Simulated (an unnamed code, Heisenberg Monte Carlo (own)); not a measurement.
## From J_ij to an ordering temperature, by hand: CrSe2

Given the computed couplings of CrSe2, work out by hand what they imply, and check the program's own numbers.

Method: PBEsol with U = 3.5 eV on Cr d; plane-wave spin-polarised DFT, collinear, PAW, exchange couplings from one run's states; PAW set soft_1, in the unnamed code.

In doubt: couplings from runs with rigid moments are approximate, which bears on exchange couplings and what follows from them.

## 1. Set-up

It takes space group P-3m1 (No. 164, trigonal). The conventional cell has a = 3.528 Å, b = 3.528 Å, c = 5.773 Å, α = 90.00°, β = 90.00°, γ = 120.00°. Nearest to Cr lie 6 Se at 2.49 Å. Se has 3 Cr at 2.49 Å nearest. Farther neighbours and most contacts between anions are not listed.

Structure file:

```cif
data_structure
_symmetry_space_group_name_H-M 'P 1'
_symmetry_Int_Tables_number 1
_cell_length_a 3.5281
_cell_length_b 3.5281
_cell_length_c 5.7730
_cell_angle_alpha 90.000
_cell_angle_beta 90.000
_cell_angle_gamma 120.000
_cell_volume 62.23
loop_
_atom_site_label
_atom_site_type_symbol
_atom_site_fract_x
_atom_site_fract_y
_atom_site_fract_z
_atom_site_occupancy
Cr1 Cr 0.00000 0.00000 0.00000 1
Se2 Se 0.66667 0.33333 0.75285 1
Se3 Se 0.33333 0.66667 0.24715 1
```

## 2. The couplings

The input, input.yaml:

```yaml
crystal:
  lattice:
    - [3.5280658036, 0.0, 0.0]
    - [-1.7640329018, 3.0553946121, 0.0]
    - [0.0, 0.0, 5.7730268628]
  atoms:
    - { symbol: Cr, position: [0.0, 0.0, 0.0], spin: 3.0 }
    - { symbol: Se, position: [0.66666667, 0.33333333, 0.75285101] }
    - { symbol: Se, position: [0.33333333, 0.66666667, 0.24714899] }
magnetization:
  spin_polarized: true
kpoints:
  mp_grid: { grid: [10, 10, 6] }
  band_path:
    path:
      - [0.0, 0.0, 0.0]
      - [0.5, 0.0, 0.0]
      - [0.3333333333, 0.3333333333, 0.0]
      - [0.0, 0.0, 0.0]
      - [0.0, 0.0, 0.5]
      - [0.5, 0.0, 0.5]
      - [0.3333333333, 0.3333333333, 0.5]
    npoints: 11
hamiltonian:
  xc: pbesol
  hubbard:
    sites: [{ species: Cr, l: d, u_eff: 3.5, starting_ns: occupation_matrices }]
    projectors: ortho-atomic
  pseudopotentials: { kind: paw, paw: { folder: soft_1 }, xc_functional: pbe }
scf:
  occupations: { method: fermi_dirac, width: 0.05 }
  lower_state_search: "off"
output:
  write_bands: true
  eigenstates:
    nscf_kmesh: { grid: [10, 10, 6] }
    top_band: c46
    exchange_couplings: { magnetic: [{ species: Cr }] }
checkpoint:
  read: ground.run
```

Command:

```sh
$ dft run input.yaml --threads 4 --pin off --max-ram 8192MiB --backend cpu --events-out ev --progress --plain --runs-dir out
```

Numbers of over 12 decimals in the logs are rounded to 6 here.

The log of the run:

```text
hamiltonian.hubbard.sites[].starting_ns: atoms 0 take their starting occupation matrices from occupation_matrices, whose run converged
Engine: dft, aarch64-unknown-linux-gnu
Pseudopotentials: kind: paw
Pseudopotential: Cr, paw, valence charge 14, recommended cutoff 420 eV (normal), soft_1/Cr.paw
Pseudopotential: Se, paw, valence charge 16, recommended cutoff 420 eV (normal), soft_1/Se.paw
[...]
k-point 0 ↑: bands = [... 19 lower, 6.9261, 6.9261, 7.3565, 10.0176, 10.0176, 10.1361, 11.8834, 11.8834, ... 3 higher]
  k-point 1 ↑: bands = [... 19 lower, 6.9244, 6.9244, 7.3361, 9.6551, 9.9578, 9.9578, 11.9684, 11.9684, ... 3 higher]
  k-point 2 ↑: bands = [... 19 lower, 6.9211, 6.9211, 7.2532, 8.7783, 9.8490, 9.8490, 12.1301, 12.1301, ... 3 higher]
  k-point 71 ↓: bands = [... 19 lower, 6.2382, 7.8918, 7.9073, 12.7749, 12.9251, 13.1375, 13.3587, 13.6672, ... 3 higher]
Occupation matrices written to <dir>
[key lines of the parts left out:]
SCF converged after 2 iterations
Magnetization: 2.5362 μB (24.2681 up, 21.7319 down)
Free energy (F): -14196.479565 eV
Fermi energy:    8.924653 eV
```

Run time: 2.4 min. Hardware: 4 threads of Arm Neoverse V2, shared host; peak memory 1.7 GiB.

This run about the ferromagnetic state, at constrained moments, gave the couplings below. The convention is E = −Σ J_ij e_i·e_j over ordered pairs of unit vectors, so every pair counts twice and J > 0 favours parallel moments. The Cr atoms that carry the moments see the same couplings, so one of them stands for all; s is +1 for neighbours whose moment is parallel in this state and −1 for opposed ones.

```
distance (Å)  neighbours z   s  J (meV)
        3.53             6  +1     8.75
        5.77             2  +1     2.06
        6.11             6  +1     2.41
        6.77            12  +1    0.562
        7.06             6  +1    0.466
        8.41             6  +1   -0.341
        8.41             6  +1    -1.02
        9.12            12  +1  0.00469
        9.33            12  +1    -0.41
```

Shells beyond 9.33 Å are left out: from this cut on the running sum stays, over the next shells, within 2.5 % of the sum out to 11.0 Å, so closeness to the program's value is partly built in; the exercise shows the formula.

## 3. Mean-field temperature

Replace the neighbours of one spin by their thermal mean, ⟨e_j⟩ = s_j m ẑ. Since each pair enters the energy twice, the spin feels E = −h e_z with h = 2 J₀ m and J₀ = Σ z s J. A classical unit vector in this field has m = L(h/k_BT), and the Langevin function starts as L(x) ≈ x/3. A solution with m ≠ 0 first appears where 2 J₀/(3 k_BT) = 1.

| distance (Å) | z × s × J | term (meV) | running J₀ (meV) | 2 J₀/3k_B (K) |
| --- | --- | --- | --- | --- |
| 3.53 | 6 × (+1) × (8.75) | 52.5 | 52.5 | 406 |
| 5.77 | 2 × (+1) × (2.06) | 4.12 | 56.6 | 438 |
| 6.11 | 6 × (+1) × (2.41) | 14.5 | 71.1 | 550 |
| 6.77 | 12 × (+1) × (0.562) | 6.74 | 77.8 | 602 |
| 7.06 | 6 × (+1) × (0.466) | 2.80 | 80.6 | 624 |
| 8.41 | 6 × (+1) × (-0.341) | -2.05 | 78.6 | 608 |
| 8.41 | 6 × (+1) × (-1.02) | -6.12 | 72.5 | 561 |
| 9.12 | 12 × (+1) × (0.00469) | 0.0563 | 72.5 | 561 |
| 9.33 | 12 × (+1) × (-0.41) | -4.92 | 67.6 | 523 |

With k_B = 0.08617 meV/K: T = 2 × 67.59 / (3 × 0.08617) = 523 K. The program, summing all shells, gives 526 K.

## 4. A magnon energy

A small precession e_i ∝ exp(iq·R_i) about the ferromagnet obeys ħω(q) = (2g/μ)[J(0) − J(q)], without damping, with g = 2, μ = 2.538 the moment in Bohr magnetons that a rotation carries, and J(q) = Σ J cos(q·R). At the point L, q = (0.500, 0.000, 0.500) in fractions of the reciprocal vectors:

| distance (Å) | z | Σ cos(q·R) | (z − Σ cos) × J (meV) |
| --- | --- | --- | --- |
| 3.53 | 6 | -2.00 | 70 |
| 5.77 | 2 | -2.00 | 8.24 |
| 6.11 | 6 | -2.00 | 19.3 |
| 6.77 | 12 | 4.00 | 4.50 |
| 7.06 | 6 | 6.00 | 0 |
| 8.41 | 6 | 2.00 | -1.36 |
| 8.41 | 6 | 2.00 | -4.08 |
| 9.12 | 12 | -12.00 | 0.113 |
| 9.33 | 12 | -4.00 | -6.56 |

The sum is 90.1 meV, so ħω = 4 × 90.12 / 2.538 = 142 meV. The program's branch has 135 meV there.

## 5. Energies of other orders

The energy of a collinear order is −Σ z s J a spin, with the signs s of that order. Summed by program over every pair out to 11.0 Å, against the free energies of self-consistent runs at a smearing of 0.05 eV (meV a magnetic atom, above «ferro +»; q in fractions of the reciprocal vectors of the smallest cell):

| typed order | from the couplings | self-consistent | largest moment (μB) |
| --- | --- | --- | --- |
| antiferro q=(0,0,1/2) +− | 5.40 | 9.14 | 3.00 |
| antiferro q=(0,1/2,0) +− | 81.0 | 87.5 | 2.90 |
| antiferro q=(0,1/2,1/2) +− | 90.3 | 89.6 | 2.90 |

## 6. What came out

| Property | Result |
| --- | --- |
| J₀ from the table | 67.6 meV |
| mean-field temperature by hand | 523 K |
| mean-field temperature of the program | 526 K |
| magnon at L, by hand and by the program | 142 and 135 meV |

What this shows: The table gives J₀ = 67.6 meV and a mean-field temperature of 523 K, 0.50 % from the program's value. Summed by distance, the neighbours at 3.53 Å support the order most, with 52.5 meV. The negative terms, 3 of 9, work against the order and lower J₀ by 13.1 meV together. The couplings miss the energies of the other orders by up to 41 %; leaving out the last 1 Å of pairs moves the sums by up to 0.162 meV. Fluctuations lower the estimate: 312 K by Tyablikov and 337 K by Monte Carlo (own code), smoothed heat-capacity peak, against 526 K in mean field.

**Limits.** In sibling runs with other settings (the kind of rotation, the Hubbard U and strain; 1 of 12 at rigid moments) the mean-field temperature, where this order stays the lowest by its couplings, runs from 484 to 571 K; it is not, or not firmly, in 6 (rigid moments, U = 5.25 eV on Cr d, isotropic strain +2 % and U = 4.38 eV on Cr d, among others). This exercise is set only for crystals whose listed pairs give the program's mean-field value within 4 %, so that agreement is no test of the method. Temperatures are for classical spins of fixed length. The cell is a computed entry of a database, at its computed volume; whether it is the phase that this substance takes at low temperature was not checked, so the results belong to this structure alone. The program's own search for lower states was off in the run that this rests on. This state has no gap, for one spin at least. Whether the real crystal is a metal was not checked: correlation or a distortion that this level or cell lacks can open a gap in such compounds, and a U can create order in a metal.

[Logs and program files are shortened in this print: banners, set-up blocks, solver, clock and traceback lines can be left out without a mark of their own.]

[Logs are printed without paths, hosts, clocks, repeated set-up lines and the standing remarks that a program may print on its own settings, such as how far it seeks lower states.]

[Hosts, paths, dates, database ids (printed as entryN), source tags and the programs' standing remarks are cut or masked in the printed files.]

[Where a cell is said to come from a database of computed structures, the database is the Materials Project.]
